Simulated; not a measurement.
# Na_i (void) in C (Fd-3m), charge +1, part 2 of 2

How does the lattice of C (Fd-3m) respond to Na_i (void) at charge +1, and which states lie at the filling edge? The model is a cell of 128 host atoms with 1 Na put in.

Plane-wave PAW DFT, PBEsol; relaxation and single points of a defect supercell at fixed charge in a uniform background.

So far: Starting point; Geometry, PBEsol.

## 3. Single point on the relaxed structure

Level of this step: plane-wave PAW DFT, PBEsol; single point of a charged defect supercell on the structure relaxed with PBEsol; PAW set soft_1.

The relaxed structure is kept and the sampling changed to a 2×2×2 shifted mesh. This run also reports how far each state near the gap is spread.

The sampling is now a 2×2×2 shifted mesh.

Input file qp1.point/input.yaml:

```yaml
crystal:
  checkpoint: "../qp1.relax.run"
  host: checkpoint
total_charge: 1
basis:
  ecutwfc: 420
  xc_grid: 2
hamiltonian:
  xc: pbesol
  pseudopotentials: { kind: paw, paw: { folder: soft_1 }, xc_functional: pbe }
kpoints:
  mp_grid: { grid: [2, 2, 2], shift: [0.5, 0.5, 0.5] }
scf:
  occupations: { method: fermi_dirac, width: 0.01 }
  max_iter: 80
output:
  forces: true
  eigenvalues: true
  charged_corrections:
    epsilon: 5.87
    static_epsilon: 5.87
    defect_position: [0.1875, 0.6875, 0.6875]
  eigenstates: { localisation: true }
  populations: true
  band_densities: [{ bands: [v1, v1] }, { bands: [c1, c1] }]
  write_density: true
  write_potential: true
  volumetric_format: npy
checkpoint:
  read: "../qp1.relax.run"
  write: "../qp1.point.run"
  compress: false
  write_wavefunctions: false
  write_every: 100000
```

On the command line:

```bash
> dft run input.yaml --threads 4 --pin off --max-ram 7536MiB --backend cpu --events-out ev --progress --plain --runs-dir out
```

Numbers of over 12 decimals in the logs are rounded to 6 here.

The program printed:

```text
[...]
crystal.checkpoint: the structure is that of <dir>, a `relax` run, at its step 7: its result, under pbesol at a charge of 1 e; 129 atoms read, 0 with a starting moment; crystal.structure_sha256 for this input is
[...]
Crystal: 129 atoms, lattice volume = 718.100 Å³
Basis set: ecut = 420 eV, 14163 PW (Γ), exchange–correlation on 144×144×144 points (8 copies of the dense FFT grid, shifted against one another)
Bands: 389, of which v1, the nominal top of the filled ones, is band 260 counted from 1 (259 counted from 0)
Symmetry: 1 space group operations
[...]
k-points: 4 of 8 (time reversal used)
[...]
iter 1 solved again at ethr=4.62e-6 eV; its pass at ethr=3.10e-3 eV (dr2=2.40e-2 eV) is discarded
[...]
SCF iter   6: F=-33048.255525 eV  HF=-33048.255525 eV  |F-HF|=2.46e-8  |Δ(HF+E_count)|=   1.55e-7  Δρ=2.85e-6  dr2=4.54e-8  ethr=1.92e-11  ⟨swp⟩=13.5  Hψ=9714  notcnv=0
SCF 1 converged in 6 iterations: F = -33048.255525 eV  dr2 = 4.54e-8
[...]
SCF converged after 6 iterations
Free energy (F): -33048.255525 eV
[...]
Internal energy: -33048.255525 eV  (E = F + TS)
E sigma→0 (E₀):  -33048.255525 eV
Fermi energy:    15.604009 eV
[...]
--- Forces (eV/Å), atoms counted from 1 ---
  atom   1  C      0.03499994     0.03442090     0.03634247
  atom   2  C     -0.03350999    -0.03765890    -0.03667101
  [... 21 atoms left out ...]
  atom  24  C     -0.00026012    -0.00197516    -0.02872096
  [... 5 atoms left out ...]
  atom  30  C     -0.00063165    -0.02887433    -0.00128848
  atom  31  C      0.08159000    -0.01986133    -0.01249026
  atom  32  C     -0.02559571    -0.04429346    -0.04572990
  [... 21 atoms left out ...]
  atom  54  C     -0.02856229    -0.00228948     0.00089953
  atom  55  C     -0.01662895     0.08663025    -0.01048720
  atom  56  C     -0.04961763    -0.02652021    -0.04897572
  [... 4 atoms left out ...]
  atom  61  C     -0.01586533    -0.01179719     0.08718697
  [... 1 atom left out ...]
  atom  63  C     -0.00607575    -0.01024636    -0.00065719
  [... 65 atoms left out ...]
  atom 129  Na     0.03688421     0.03400284     0.00958682
  max |Σ_I F_I| component: 5.97e-6 eV/Å
--- Charged-cell corrections in eV (Makov–Payne, q = +1.000 e, ε = 5.870) ---
[...]
E_corr1          = +0.395605  (monopole, q²α_M/2εL)
[...]
--- Band table (eV) ---
[...]
[... further k-points left out ...]
--- Löwdin populations: 129 sites ---
  site symbol       q [e]
     0      C      3.9835
     1      C      3.9808
  [... 21 atoms left out ...]
    23      C      4.0282
  [... 5 atoms left out ...]
    29      C      4.0283
    30      C      4.0416
    31      C      4.0288
  [... 21 atoms left out ...]
    53      C      4.0283
    54      C      4.0416
    55      C      4.0288
  [... 4 atoms left out ...]
    60      C      4.0417
  [... 1 atom left out ...]
    62      C      4.0409
  [... 65 atoms left out ...]
   128     Na      8.1522
  spilling = 0.003235 (of n_electrons = 520.000000)
--- Band densities, each state counted as filled ---
  window                                       electrons  max residual (eV)  cut levels
  bands: [v1, v1]                               2.000000             1.2e-9           1
  bands: [c1, c1]                               2.000000             4.5e-4           1
```

It took 2.1 min on 4 threads of Arm Neoverse V1, shared host; peak memory 4.8 GiB.

In the SCF lines HF is the Harris–Foulkes energy and dr2 the Hartree energy of the density residual, in eV; the loop may stop once dr2 is under the threshold and the program's other checks hold. Hψ counts applications of the Hamiltonian.

Under PBEsol at a 2×2×2 shifted mesh the largest force component on this structure is 0.09 eV/Å.

States next to the filling edge at the first k-point, on the run's own zero (eigenstates.tsv). The participation number counts the atoms that a state is spread over, of 129; bands count from 0.

| spin | band | energy (eV) | occupation | participation | largest share on | share |
| --- | --- | --- | --- | --- | --- | --- |
| both | 254 | 12.186 | 2.00 | 101.8 | C70 | 0.02 |
| both | 255 | 12.457 | 2.00 | 125.1 | C108 | 0.01 |
| both | 256 | 12.457 | 2.00 | 125.1 | C108 | 0.01 |
| both | 257 | 12.973 | 2.00 | 125.8 | C108 | 0.01 |
| both | 258 | 13.478 | 2.00 | 126.5 | C20 | 0.01 |
| both | 259 | 13.478 | 2.00 | 126.5 | C112 | 0.01 |
| both | 260 | 17.741 | 0.00 | 42.0 | C54 | 0.06 |
| both | 261 | 17.741 | 0.00 | 42.1 | C24 | 0.06 |
| both | 262 | 18.030 | 0.00 | 70.9 | C63 | 0.06 |
| both | 263 | 18.065 | 0.00 | 80.5 | C61 | 0.04 |
| both | 264 | 18.066 | 0.00 | 80.8 | C31 | 0.04 |

Under PBEsol at the first k-point of a 2×2×2 shifted mesh, the highest filled state is spread over 126 of 129 atoms, and the lowest empty one, 4.26 eV above it, is spread over 42 of 129 atoms.

Valence electrons by atom (Löwdin), nearest atoms first, with the excess over far atoms of the same element, which can also hold differences between inequivalent host sites (the log counts sites from 0):

| atom | distance from the centre (Å) | electrons | excess |
| --- | --- | --- | --- |
| Na129 | 0.01 | 8.152 | - |
| C31 | 1.72 | 4.042 | 0.060 |
| C55 | 1.72 | 4.042 | 0.060 |
| C61 | 1.72 | 4.042 | 0.060 |
| C63 | 1.72 | 4.041 | 0.059 |
| C24 | 1.90 | 4.028 | 0.047 |
| C32 | 1.90 | 4.029 | 0.047 |
| C30 | 1.90 | 4.028 | 0.047 |

Smooth density of the highest filled band in the ac plane at fractional y = 0.688, through the centre, with atoms of Na within 0.45 Å of it.

Ten steps, logarithmic in the rise over the least value, from '_' (0.02 × 1e-3 Å⁻³) to '@' (7.81 × 1e-3 Å⁻³), each cell a mean:
```
##%%**--____==##%%**--__..==##%%**--__..==##%%**--..__==
::====--..____--++++--..____--++++==..____--++++==..____
::::::::::::::::::::----::..::--------::::::--::::::::::
++====::::==++++++--::--++++++++==::--++++++++==..--++++
##**++--::==**####++----++##%%%%**----**%%%%##**--::**##
%%##++--::--++##%%**--..==##@@@@##==::==%%@@%%**==..==##
####++--==++==++**++--....==####**--__..==##%%**--..::++
--====----++==::------..____::====--..____--==++==::....
::::----------::--::::::::..::--::----::::::--::----::..
++==--::============::::==++++++==::--++++++++==----==++
%%##++::--++**##**++--::++%%%%##**==--**%%%%##**==--++##
@@%%**--..==##%%%%**==..==##@@%%**==::==%%@@@@**==::==##
####**--..::++####**--..__==##%%**--__..++##%%**--....==
--++++--::....--++++--..____--++++--..____--++++--::____
::--------::..::::::::::::..::--::----::..::--------::..
++++==::--==++++++==::--++++++++==::--++++++++==----++++
%%##**==--++##%%##**==--**%%%%##**==--**%%%%##**==--++%%
@@@@##==::==##@@@@##==..==%%@@@@**==::==%%@@@@**==::==##
##%%##==....==##%%**--__..++##%%##--....++%%%%##--__..==
--++++==::____--++++==..____--++++==..____--++++==..____
::--------::..::::::----::::::--::::--::::::--------::..
++++==----==++++++==::==++++++++==::--++++++++==::--==++
%%##++==--++##%%##**==--**%%%%##**==--**%%%%##++==--++%%
@@@@**--::--##@@@@##==::==%%@@@@##==::==%%@@@@**==::==##
```
Columns run along a (10.1 Å), rows up along c (10.1 Å). Atoms in or near the plane, at fractional coordinates: Na at (0.19, 0.69).

Smooth density of the lowest empty band in the ac plane at fractional y = 0.688, through the centre, with atoms of Na within 0.45 Å of it.

Ten steps, logarithmic in the rise over the least value, from '_' (0.02 × 1e-2 Å⁻³) to '@' (2.94 × 1e-2 Å⁻³), each cell a mean:
```
++--==++**++==::==++==--::__..::..__..--++++==..--++****
++--==++**##**++----::::::::....::..::----::::--++######
**--====++##%%%%**++::__------------------::::++##%%%%%%
##==--++==**%%@@%%##++----++==--========++++==++##%%@@@@
%%==::==----##%%@@%%##++--++++==--========**++==**%%@@@@
%%==::----::==++%%@@%%##==::--::----==------==--++##@@@@
%%**----::::--==**%%%%%%**==::..::--------::....--**%%@@
##++------::::::::++**####++--::..::::----::....--++**##
++++++**==::::--======++****++--::::::------::::--==++**
++++****++::------==++====++++==::::::------------==++**
++++++++++++++------------======::..::----====--::--==++
++++++++++##%%%%%%%%##++++++++==--::..::--====--::..--==
==++******##@@@@@@@@@@##******++==--::..::--==--::..::--
::==++++****##%%@@@@@@%%##**++++==--::::::::----::....::
..::--======++**##%%%%##**++==------::::::::::::::::::::
--::::--::::::--==****++==::__..::------::::::::::::----
==----::::....--++==--::--==--____..::--------::::::--==
======--::::::--++++--__--++++--....::--====----::::::==
----------------==++==----++++==--------======--::::::::
..::--::--------======--------==========--------::::::..
....::::::::--========--......--++++++==--::..::------::
--::..::....::--======--......--==++++==--..__::----====
====----::..::::------::..::------========::____::==++++
++==++++==--..--==++--::__..----::..::==++++--__::==++**
```
Columns run along a (10.1 Å), rows up along c (10.1 Å). Atoms in or near the plane, at fractional coordinates: Na at (0.19, 0.69).

Electrostatic potential energy in the ac plane at fractional y = 0.688, through the centre, with atoms of Na within 0.45 Å of it. With pseudopotentials it is smooth inside the atoms' cores, unlike the true potential.

Values in eV, 13 rows by 16 columns, each cell a mean:
```
  8   9  14  14   7   9  14  14   7   8  14  14   7   9  14  14
 13  13  14  12  12  13  14  13  13  13  14  13  13  13  13  12
 -2   9   7   6  -6   7  13   5  -7   9  13   4  -7  10  13   1
  4   4 -16 -12   1   7  14  12   1   6  14  12   0   7  14  12
 14  12  -2 -15  -2  12  14  14  14  13  14  14  13  13  14  14
  1  12  12   6   3  12  13   7   0  11  13   6   0  11  13   6
 -7   6  14  10  -6   5  14  10  -6   4  14  10  -6   5  14   9
 13  12  14  14  12  11  14  14  13  12  14  14  13  12  14  14
  6  13  13   8   7  13  13   8   7  12  13   8   6  13  13   8
-12   5  14   7 -12   5  14   7 -11   5  14   7 -11   5  14   7
 11  11  14  14  11  10  14  14  11  10  14  14  11  11  14  14
 10  13  13  10  10  13  13  11  11  13  13  10  11  13  13  10
-12   7  14   5 -12   7  14   5 -12   7  14   4 -12   7  14   5
```
Columns run along a (10.1 Å; values clipped at the 3rd and 97th percentile), rows up along c (10.1 Å). Atoms in or near the plane, at fractional coordinates: Na at (0.19, 0.69).

From the caveats of place-levels on the PBEsol run of this state at a 2×2×2 shifted mesh, each cut to its opening words:

- charge +1: it parts from the run at its places by a charge that spreads by about 2.1 Å along one vector (1.4 Å or more is wide), by its potential at epsilon 5.87, taken [...]

## 4. Results

```yaml
charge: +1
total_moment: none, the run has no spin polarisation
energy_gained_in_the_first_finished_relaxation_of_this_state_as_set_up: 12.03 eV, from the start as set up
largest_displacement_from_the_places_given_at_the_start: 0.18 Å
neighbours_of_na129: C 1.72, C 1.72, C 1.72, C 1.72, C 1.90, C 1.90, C 1.90, C 1.90, C 1.90, C 1.90 Å
highest_filled_state_at_the_first_k_point: spread over 126 of 129 atoms
lowest_empty_state_at_the_first_k_point: 4.26 eV above it, spread over 42 of 129 atoms
```

**Reading.** At charge +1 the cell relaxes by 12.03 eV from its start (a figure that depends in part on that start) in its first finished relaxation; after the last one (PBEsol) atoms stand up to 0.18 Å from the places given at the start; at the first k-point the highest filled state is spread over 126 of 129 atoms and the lowest empty one lies 4.26 eV above it. place-levels (PBEsol) holds charge +1 at 0 μB, and puts (+1/0) at 3.33 eV above the valence top, with a gap of 4.02 eV. The energy fell by 12.026 eV from the randomly displaced start; against the sites as typed, C63 ends farthest off, by 0.18 Å, once the mean shift is taken out. Against a neutral run at the same places, place-levels reads the difference in charge as wide (2.09 Å where it is widest against the cell, wide from 1.42 Å); the carrier so read can be that of either run. What this leaves open: PBEsol makes the gap too small and tends to spread out bound carriers.

[Logs are printed without paths, hosts, clocks, repeated set-up lines and the standing remarks that a program may print on its own settings, such as how far it seeks lower states.]

[Hosts, paths, dates, database ids (printed as entryN), source tags and the programs' standing remarks are cut or masked in the printed files.]

[A defect's name tells the site on which it was built; relaxed atoms can leave that site.]

[For some hosts the program warned that the k-mesh of the response run may be too coarse for force constants and the static dielectric constant; such warnings are not shown here.]
